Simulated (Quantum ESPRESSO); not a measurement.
# Band extrema and thermoelectric coefficients of NaYS2, part 3 of 4

Aim: where do the bands of NaYS2 have their extrema, how heavy are electrons and holes, and what Seebeck coefficient follows?

Quantum ESPRESSO 7.5; DFT LDA, scalar-relativistic, plane waves, PseudoDojo norm-conserving pseudopotentials.

So far, gap on the ground-state mesh (eV): step 2 (a first look on a coarse mesh) 2.10; step 3 (ground state) 2.13.

## 4. Bands over the whole zone

A mesh of 12×12×12 points at fixed density shows where the extrema lie and feeds the interpolation.

File nscf.in:

```
 &control
  verbosity = 'high'
    calculation='nscf',
    prefix='x',
    outdir='./tmp',
    pseudo_dir='./pseudo',
 /
 &system
  nbnd = 26
    ibrav=0,
    nat=4,
    ntyp=3,
    ecutwfc=88.0,
    occupations='fixed',
 /
 &electrons
  diago_full_acc = .true.
  diago_thr_init = 1.0d-9
    conv_thr=1.0d-12,
    mixing_beta=0.7,
    electron_maxstep=100,
 /
ATOMIC_SPECIES
 Na     22.9898  Na.upf
 Y      88.9058  Y.upf
 S      32.0600  S.upf
CELL_PARAMETERS angstrom
     1.980199998    1.143269002    6.622333000
    -1.980199998    1.143269002    6.622333000
     0.000000000   -2.286538004    6.622333000
ATOMIC_POSITIONS crystal
 Na     0.000000000   0.000000000   0.000000000
 Y      0.500000000   0.500000000   0.500000000
 S      0.242600000   0.242600000   0.242600000
 S      0.757400000   0.757400000   0.757400000
K_POINTS automatic
 12 12 12 0 0 0
```

The run is started by

```sh
> OMP_NUM_THREADS=1 mpirun -n 4 pw.x -nk 4 -in nscf.in > nscf.out
```

What it wrote:

```text
[banner, memory and clock lines left out]
Program PWSCF v.7.5

     Atomic positions and unit cell read from directory:
     ./tmp/x.save/

     Message from routine setup:
     using ibrav=0 with symmetry is DISCOURAGED, use correct ibrav instead

     G-vector sticks info

     bravais-lattice index     =            0
     lattice parameter (alat)  =      13.2394  a.u.
     unit-cell volume          =     607.0387 (a.u.)^3
     number of atoms/cell      =            4
     number of atomic types    =            3
     number of electrons       =        32.00
     number of Kohn-Sham states=           26
     kinetic-energy cutoff     =      88.0000  Ry
     charge density cutoff     =     352.0000  Ry
     Exchange-correlation= SLA  PW   NOGX NOGC
                           (   1   4   0   0   0   0   0)

     celldm(1)=  13.239356  celldm(2)=   0.000000  celldm(3)=   0.000000
     celldm(4)=   0.000000  celldm(5)=   0.000000  celldm(6)=   0.000000

     crystal axes: (cart. coord. in units of alat)
               a(1) = (   0.282645   0.163185   0.945242 )
               a(2) = (  -0.282645   0.163185   0.945242 )
               a(3) = (   0.000000  -0.326370   0.945242 )

     reciprocal axes: (cart. coord. in units 2 pi/alat)
               b(1) = (  1.769004  1.021335  0.352643 )
               b(2) = ( -1.769004  1.021335  0.352643 )
               b(3) = (  0.000000 -2.042670  0.352643 )

     PseudoPot. # 1 for Na read from file:
     ./pseudo/Na.upf
     Pseudo is Norm-conserving, Zval =  9.0
     Using radial grid of 1968 points,  4 beta functions with:
                l(1) =   0
                l(2) =   0
                l(3) =   1
                l(4) =   1

     PseudoPot. # 2 for Y  read from file:
     ./pseudo/Y.upf
     Pseudo is Norm-conserving + core correction, Zval = 11.0
     Using radial grid of 1724 points,  6 beta functions with:
                l(1) =   0
                l(2) =   0
                l(3) =   1
                l(4) =   1
                l(5) =   2
                l(6) =   2

     PseudoPot. # 3 for S  read from file:
     ./pseudo/S.upf
     Pseudo is Norm-conserving + core correction, Zval =  6.0
     Using radial grid of 1132 points,  6 beta functions with:
                l(1) =   0
                l(2) =   0
                l(3) =   1
                l(4) =   1
                l(5) =   2
                l(6) =   2

     atomic species   valence    mass     pseudopotential
     Na                9.00    22.98980     Na( 1.00)
     Y                11.00    88.90580     Y ( 1.00)
     S                 6.00    32.06000     S ( 1.00)

     12 Sym. Ops., with inversion, found

   Cartesian axes

     site n.     atom                  positions (alat units)
         1        Na     tau(   1) = (   0.0000000   0.0000000   0.0000000  )
         2        Y      tau(   2) = (   0.0000000   0.0000000   1.4178631  )
         3        S      tau(   3) = (   0.0000000  -0.0000000   0.6879472  )
         4        S      tau(   4) = (  -0.0000000  -0.0000000   2.1477790  )

   Crystallographic axes

     site n.     atom                  positions (cryst. coord.)
         1        Na     tau(   1) = (  0.0000000  0.0000000  0.0000000  )
         2        Y      tau(   2) = (  0.5000000  0.5000000  0.5000000  )
         3        S      tau(   3) = (  0.2426000  0.2426000  0.2426000  )
         4        S      tau(   4) = (  0.7574000  0.7574000  0.7574000  )

     number of k points=   189
                       cart. coord. in units 2pi/alat
        k(    1) = (   0.0000000   0.0000000   0.0000000), wk =   0.0011574
        k(    2) = (   0.0000000  -0.1702225   0.0293869), wk =   0.0069444
        k(    3) = (   0.0000000  -0.3404451   0.0587739), wk =   0.0069444
        k(    4) = (   0.0000000  -0.5106676   0.0881608), wk =   0.0069444
        k(    5) = (   0.0000000  -0.6808901   0.1175478), wk =   0.0069444
        k(    6) = (   0.0000000  -0.8511127   0.1469347), wk =   0.0069444
        [...]

                       cryst. coord.
        k(    1) = (   0.0000000   0.0000000   0.0000000), wk =   0.0011574
        k(    2) = (  -0.0000000  -0.0000000   0.0833333), wk =   0.0069444
        k(    3) = (  -0.0000000  -0.0000000   0.1666667), wk =   0.0069444
        k(    4) = (  -0.0000000  -0.0000000   0.2500000), wk =   0.0069444
        k(    5) = (  -0.0000000  -0.0000000   0.3333333), wk =   0.0069444
        k(    6) = (  -0.0000000  -0.0000000   0.4166667), wk =   0.0069444
        [...]

     Dense  grid:    67803 G-vectors     FFT dimensions: (  80,  80,  80)

     Dynamical RAM for                 wfc:       3.36 MB

     Dynamical RAM for     wfc (w. buffer):       3.36 MB

     Dynamical RAM for           str. fact:       3.10 MB

     Dynamical RAM for           local pot:       0.00 MB

     Dynamical RAM for          nlocal pot:       8.01 MB

     Dynamical RAM for                qrad:       4.52 MB

     Dynamical RAM for          rho,v,vnew:      14.82 MB

     Dynamical RAM for           G-vectors:       4.40 MB

     Dynamical RAM for          h,s,v(r/c):       0.12 MB

     Dynamical RAM for          <psi|beta>:       0.02 MB

     Dynamical RAM for                 psi:       6.71 MB

     Dynamical RAM for                hpsi:       6.71 MB

     Dynamical RAM for      wfcinit/wfcrot:       6.73 MB

     The potential is recalculated from file :
     ./tmp/x.save/charge-density

     Starting wfcs are   23 randomized atomic wfcs +    3 random wfcs

     Band Structure Calculation
     Davidson diagonalization with overlap

     Computing kpt #:     1  of    48 on this pool

     Computing kpt #:     2  of    48 on this pool

     Computing kpt #:     3  of    48 on this pool

     Computing kpt #:     4  of    48 on this pool

     Computing kpt #:     5  of    48 on this pool

     Computing kpt #:     6  of    48 on this pool

     Computing kpt #:     7  of    48 on this pool

     Computing kpt #:     8  of    48 on this pool

     Computing kpt #:     9  of    48 on this pool

     Computing kpt #:    10  of    48 on this pool

     Computing kpt #:    11  of    48 on this pool

     Computing kpt #:    12  of    48 on this pool

     Computing kpt #:    13  of    48 on this pool

     Computing kpt #:    14  of    48 on this pool

     Computing kpt #:    15  of    48 on this pool

     Computing kpt #:    16  of    48 on this pool

[...]
Computing kpt #:    41  of    48 on this pool

     Computing kpt #:    42  of    48 on this pool

     Computing kpt #:    43  of    48 on this pool

     Computing kpt #:    44  of    48 on this pool

     Computing kpt #:    45  of    48 on this pool

     Computing kpt #:    46  of    48 on this pool

     Computing kpt #:    47  of    48 on this pool

     Computing kpt #:    48  of    48 on this pool

     ethr =  1.00E-09,  avg # of iterations = 33.1

     End of band structure calculation

          k = 0.0000 0.0000 0.0000 (  8461 PWs)   bands (ev):

   -44.3107 -35.7590 -16.8271 -16.8163 -16.8163 -15.8892 -15.7271 -15.7271
    -6.0149  -5.0540   2.1250   3.8730   3.8730   5.3422   5.4975   5.4975
     8.8525   8.8525   9.2730   9.3797  10.7764  11.2365  11.2365  14.2900
    14.2900  14.6523

          k = 0.0000-0.1702 0.0294 (  8459 PWs)   bands (ev):

   -44.3106 -35.7580 -16.8267 -16.8175 -16.8165 -15.8852 -15.7443 -15.7305
    -5.9607  -5.0665   2.2088   3.7605   3.8942   5.1608   5.3790   5.4050
     8.8089   9.0042   9.3177   9.7019  10.5859  11.2171  11.6780  13.9937
    14.5111  14.7002

          k = 0.0000-0.3404 0.0588 (  8449 PWs)   bands (ev):

   -44.3105 -35.7554 -16.8255 -16.8211 -16.8173 -15.8743 -15.7907 -15.7399
    -5.8122  -5.0975   2.4390   3.5421   3.9442   4.4361   5.1948   5.3553
     8.6472   9.3782   9.4662  10.2254  10.8144  11.2150  12.2426  13.8233
    14.4209  15.1084

          k = 0.0000-0.5107 0.0882 (  8449 PWs)   bands (ev):

   -44.3103 -35.7518 -16.8260 -16.8238 -16.8184 -15.8636 -15.8485 -15.7526
    -5.6120  -5.1277   2.7290   3.4023   3.6804   3.9868   4.9870   5.1281
     8.4370   9.7682   9.8240  10.4836  11.3078  11.6419  12.3401  13.9089
    14.2891  15.2847

     [... levels at further points cut ...]
          k = 0.0000 0.0000-0.5290 (  8468 PWs)   bands (ev):

   -44.3107 -35.7590 -16.8254 -16.8162 -16.8162 -15.8920 -15.7271 -15.7271
    -5.8587  -5.2593   2.9939   3.9052   3.9271   3.9271   5.3872   5.3872
     8.8935   8.8935   9.0653  10.9625  11.3341  11.3341  11.6031  12.1437
    14.4804  14.4804

     highest occupied, lowest unoccupied level (ev):     5.4975    7.6019

     XML data file, pseudopotentials, collected wavefunctions
```

The job ended after 3.4 min (4 MPI ranks of Arm Neoverse V2, shared host; peak memory 0.1 GiB; 14 min of CPU time).

Numbers from this step:

```
gap on the band mesh : 2.104 eV
```

## 5. Bands along a path

Eigenvalues along a path through the zone show the dispersion between the points of the mesh.

A path through the symmetry points, for the eye.

bands.in, as its differences from nscf.in of step 4:

```diff
@@ -2,3 +2,3 @@
   verbosity = 'high'
-    calculation='nscf',
+    calculation='bands',
     prefix='x',
@@ -35,3 +35,12 @@
  S      0.757400000   0.757400000   0.757400000
-K_POINTS automatic
- 12 12 12 0 0 0
+K_POINTS crystal
+ 59
+   0.000000000  0.000000000  0.000000000 1
+   0.062500000  0.062500000  0.062500000 1
+   0.125000000  0.125000000  0.125000000 1
+   0.187500000  0.187500000  0.187500000 1
+   0.250000000  0.250000000  0.250000000 1
+   0.312500000  0.312500000  0.312500000 1
+   0.375000000  0.375000000  0.375000000 1
+   0.437500000  0.437500000  0.437500000 1
+      [... 51 more points cut here ...]
```

The run is started by

```sh
> OMP_NUM_THREADS=1 mpirun -n 4 pw.x -nk 4 -in bands.in > bands.out
```

What it wrote:

```text
[banner, memory and clock lines left out]
Program PWSCF v.7.5

     Atomic positions and unit cell read from directory:
     ./tmp/x.save/

     Message from routine setup:
     using ibrav=0 with symmetry is DISCOURAGED, use correct ibrav instead

     G-vector sticks info

     bravais-lattice index     =            0
     lattice parameter (alat)  =      13.2394  a.u.
     unit-cell volume          =     607.0387 (a.u.)^3
     number of atoms/cell      =            4
     number of atomic types    =            3
     number of electrons       =        32.00
     number of Kohn-Sham states=           26
     kinetic-energy cutoff     =      88.0000  Ry
     charge density cutoff     =     352.0000  Ry
     Exchange-correlation= SLA  PW   NOGX NOGC
                           (   1   4   0   0   0   0   0)

     celldm(1)=  13.239356  celldm(2)=   0.000000  celldm(3)=   0.000000
     celldm(4)=   0.000000  celldm(5)=   0.000000  celldm(6)=   0.000000

     crystal axes: (cart. coord. in units of alat)
               a(1) = (   0.282645   0.163185   0.945242 )
               a(2) = (  -0.282645   0.163185   0.945242 )
               a(3) = (   0.000000  -0.326370   0.945242 )

     reciprocal axes: (cart. coord. in units 2 pi/alat)
               b(1) = (  1.769004  1.021335  0.352643 )
               b(2) = ( -1.769004  1.021335  0.352643 )
               b(3) = (  0.000000 -2.042670  0.352643 )

     PseudoPot. # 1 for Na read from file:
     ./pseudo/Na.upf
     Pseudo is Norm-conserving, Zval =  9.0
     Using radial grid of 1968 points,  4 beta functions with:
                l(1) =   0
                l(2) =   0
                l(3) =   1
                l(4) =   1

     PseudoPot. # 2 for Y  read from file:
     ./pseudo/Y.upf
     Pseudo is Norm-conserving + core correction, Zval = 11.0
     Using radial grid of 1724 points,  6 beta functions with:
                l(1) =   0
                l(2) =   0
                l(3) =   1
                l(4) =   1
                l(5) =   2
                l(6) =   2

     PseudoPot. # 3 for S  read from file:
     ./pseudo/S.upf
     Pseudo is Norm-conserving + core correction, Zval =  6.0
     Using radial grid of 1132 points,  6 beta functions with:
                l(1) =   0
                l(2) =   0
                l(3) =   1
                l(4) =   1
                l(5) =   2
                l(6) =   2

     atomic species   valence    mass     pseudopotential
     Na                9.00    22.98980     Na( 1.00)
     Y                11.00    88.90580     Y ( 1.00)
     S                 6.00    32.06000     S ( 1.00)

     12 Sym. Ops., with inversion, found

   Cartesian axes

     site n.     atom                  positions (alat units)
         1        Na     tau(   1) = (   0.0000000   0.0000000   0.0000000  )
         2        Y      tau(   2) = (   0.0000000   0.0000000   1.4178631  )
         3        S      tau(   3) = (   0.0000000  -0.0000000   0.6879472  )
         4        S      tau(   4) = (  -0.0000000  -0.0000000   2.1477790  )

   Crystallographic axes

     site n.     atom                  positions (cryst. coord.)
         1        Na     tau(   1) = (  0.0000000  0.0000000  0.0000000  )
         2        Y      tau(   2) = (  0.5000000  0.5000000  0.5000000  )
         3        S      tau(   3) = (  0.2426000  0.2426000  0.2426000  )
         4        S      tau(   4) = (  0.7574000  0.7574000  0.7574000  )

     number of k points=    59
                       cart. coord. in units 2pi/alat
        k(    1) = (   0.0000000   0.0000000   0.0000000), wk =   0.0338983
        k(    2) = (   0.0000000   0.0000000   0.0661206), wk =   0.0338983
        k(    3) = (   0.0000000   0.0000000   0.1322413), wk =   0.0338983
        k(    4) = (   0.0000000  -0.0000000   0.1983619), wk =   0.0338983
        k(    5) = (   0.0000000   0.0000000   0.2644825), wk =   0.0338983
        k(    6) = (   0.0000000   0.0000000   0.3306032), wk =   0.0338983
        [...]

                       cryst. coord.
        k(    1) = (   0.0000000   0.0000000   0.0000000), wk =   0.0338983
        k(    2) = (   0.0625000   0.0625000   0.0625000), wk =   0.0338983
        k(    3) = (   0.1250000   0.1250000   0.1250000), wk =   0.0338983
        k(    4) = (   0.1875000   0.1875000   0.1875000), wk =   0.0338983
        k(    5) = (   0.2500000   0.2500000   0.2500000), wk =   0.0338983
        k(    6) = (   0.3125000   0.3125000   0.3125000), wk =   0.0338983
        [...]

     Dense  grid:    67803 G-vectors     FFT dimensions: (  80,  80,  80)

     Dynamical RAM for                 wfc:       3.36 MB

     Dynamical RAM for     wfc (w. buffer):       3.36 MB

     Dynamical RAM for           str. fact:       3.10 MB

     Dynamical RAM for           local pot:       0.00 MB

     Dynamical RAM for          nlocal pot:       8.01 MB

     Dynamical RAM for                qrad:       4.52 MB

     Dynamical RAM for          rho,v,vnew:      14.82 MB

     Dynamical RAM for           G-vectors:       4.40 MB

     Dynamical RAM for          h,s,v(r/c):       0.12 MB

     Dynamical RAM for          <psi|beta>:       0.02 MB

     Dynamical RAM for                 psi:       6.71 MB

     Dynamical RAM for                hpsi:       6.71 MB

     Dynamical RAM for      wfcinit/wfcrot:       6.73 MB

     The potential is recalculated from file :
     ./tmp/x.save/charge-density

     Starting wfcs are   23 randomized atomic wfcs +    3 random wfcs

     Band Structure Calculation
     Davidson diagonalization with overlap

     Computing kpt #:     1  of    15 on this pool

     Computing kpt #:     2  of    15 on this pool

     Computing kpt #:     3  of    15 on this pool

     Computing kpt #:     4  of    15 on this pool

     Computing kpt #:     5  of    15 on this pool

     Computing kpt #:     6  of    15 on this pool

     Computing kpt #:     7  of    15 on this pool

     Computing kpt #:     8  of    15 on this pool

     Computing kpt #:     9  of    15 on this pool

     Computing kpt #:    10  of    15 on this pool

     Computing kpt #:    11  of    15 on this pool

     Computing kpt #:    12  of    15 on this pool

     Computing kpt #:    13  of    15 on this pool

     Computing kpt #:    14  of    15 on this pool

     Computing kpt #:    15  of    15 on this pool

     ethr =  1.00E-09,  avg # of iterations = 30.9

     End of band structure calculation

          k = 0.0000 0.0000 0.0000 (  8461 PWs)   bands (ev):

   -44.3107 -35.7590 -16.8271 -16.8163 -16.8163 -15.8892 -15.7271 -15.7271
    -6.0149  -5.0540   2.1250   3.8730   3.8730   5.3422   5.4975   5.4975
     8.8525   8.8525   9.2730   9.3797  10.7764  11.2365  11.2365  14.2900
    14.2900  14.6523

          k = 0.0000 0.0000 0.0661 (  8464 PWs)   bands (ev):

   -44.3107 -35.7590 -16.8270 -16.8163 -16.8163 -15.8893 -15.7271 -15.7271
    -6.0101  -5.0607   2.1457   3.8749   3.8749   5.2931   5.4933   5.4933
     8.8543   8.8543   9.2842   9.4158  10.7902  11.2394  11.2394  14.3015
    14.3015  14.5484

          k = 0.0000 0.0000 0.1322 (  8455 PWs)   bands (ev):

   -44.3107 -35.7590 -16.8269 -16.8163 -16.8163 -15.8896 -15.7271 -15.7271
    -5.9962  -5.0800   2.2072   3.8805   3.8805   5.1550   5.4815   5.4815
     8.8591   8.8591   9.2690   9.5667  10.8283  11.2482  11.2482  14.2911
    14.3331  14.3331

          k = 0.0000-0.0000 0.1984 (  8461 PWs)   bands (ev):

   -44.3107 -35.7590 -16.8266 -16.8163 -16.8163 -15.8901 -15.7271 -15.7271
    -5.9743  -5.1100   2.3069   3.8890   3.8890   4.9504   5.4638   5.4638
     8.8662   8.8662   9.2282   9.8163  10.8832  11.2621  11.2621  13.9553
    14.3767  14.3767

     [... levels at further points cut ...]
          k = 0.0000 0.0000 0.0000 (  8461 PWs)   bands (ev):

   -44.3107 -35.7590 -16.8271 -16.8163 -16.8163 -15.8892 -15.7271 -15.7271
    -6.0149  -5.0540   2.1250   3.8730   3.8730   5.3422   5.4975   5.4975
     8.8525   8.8525   9.2730   9.3797  10.7764  11.2365  11.2365  14.2900
    14.2900  14.6523

     XML data file, pseudopotentials, collected wavefunctions
```

Elapsed: 61 s, on 4 MPI ranks; peak memory 0.1 GiB; 4.1 min of CPU time.

Electronic bands along the path, in eV, zero at the Fermi or highest occupied level of the dense run; v1 is the highest filled band, c1 the lowest empty one:

```csv
point,v4,v3,v2,v1,c1,c2,c3,c4
Γ,-1.62,-0.15,0.00,0.00,3.35,3.35,3.78,3.88
halfway,-1.60,-0.79,-0.06,-0.06,3.38,3.38,3.68,4.63
T,-1.57,-1.57,-0.11,-0.11,3.40,3.40,3.57,5.46
halfway,-1.60,-1.25,-0.99,-0.47,3.18,3.35,4.88,4.91
H2,-2.15,-1.66,-1.26,-0.96,3.61,4.07,4.64,5.69
jump to H0,-2.15,-1.66,-1.26,-0.96,3.61,4.07,4.64,5.69
halfway,-1.86,-1.36,-1.32,-1.26,3.34,4.58,4.85,5.32
L,-1.89,-1.56,-1.13,-0.69,2.60,5.11,5.19,6.02
halfway,-1.82,-1.51,-0.51,-0.37,2.94,4.27,4.33,4.99
Γ,-1.62,-0.15,0.00,0.00,3.35,3.35,3.78,3.88
halfway,-2.15,-1.45,-0.93,-0.50,3.59,3.63,4.75,4.97
S0,-2.29,-1.61,-1.30,-1.00,3.64,4.33,4.39,5.62
jump to S2,-2.29,-1.61,-1.30,-1.00,3.64,4.33,4.39,5.62
halfway,-1.65,-1.46,-1.25,-0.79,2.66,4.56,4.84,5.88
F,-1.46,-1.29,-0.87,-0.82,2.10,5.07,5.07,5.21
halfway,-1.77,-1.49,-0.53,-0.35,2.88,4.09,4.27,5.51
Γ,-1.62,-0.15,0.00,0.00,3.35,3.35,3.78,3.88
```

On this path the gap is indirect, 2.10 eV, with the valence top at Γ and the conduction bottom at F. The least direct gap is 2.93 eV.

(Part 3 of 4 ends here.)

[Launcher and loader lines and one remark on files are left out of these logs.]

[Logs are printed without paths, hosts, clocks, repeated set-up lines and the standing remarks that a program may print on its own settings, such as how far it seeks lower states.]

[Hosts, paths, dates, database ids (printed as entryN), source tags and the programs' standing remarks are cut or masked in the printed files.]
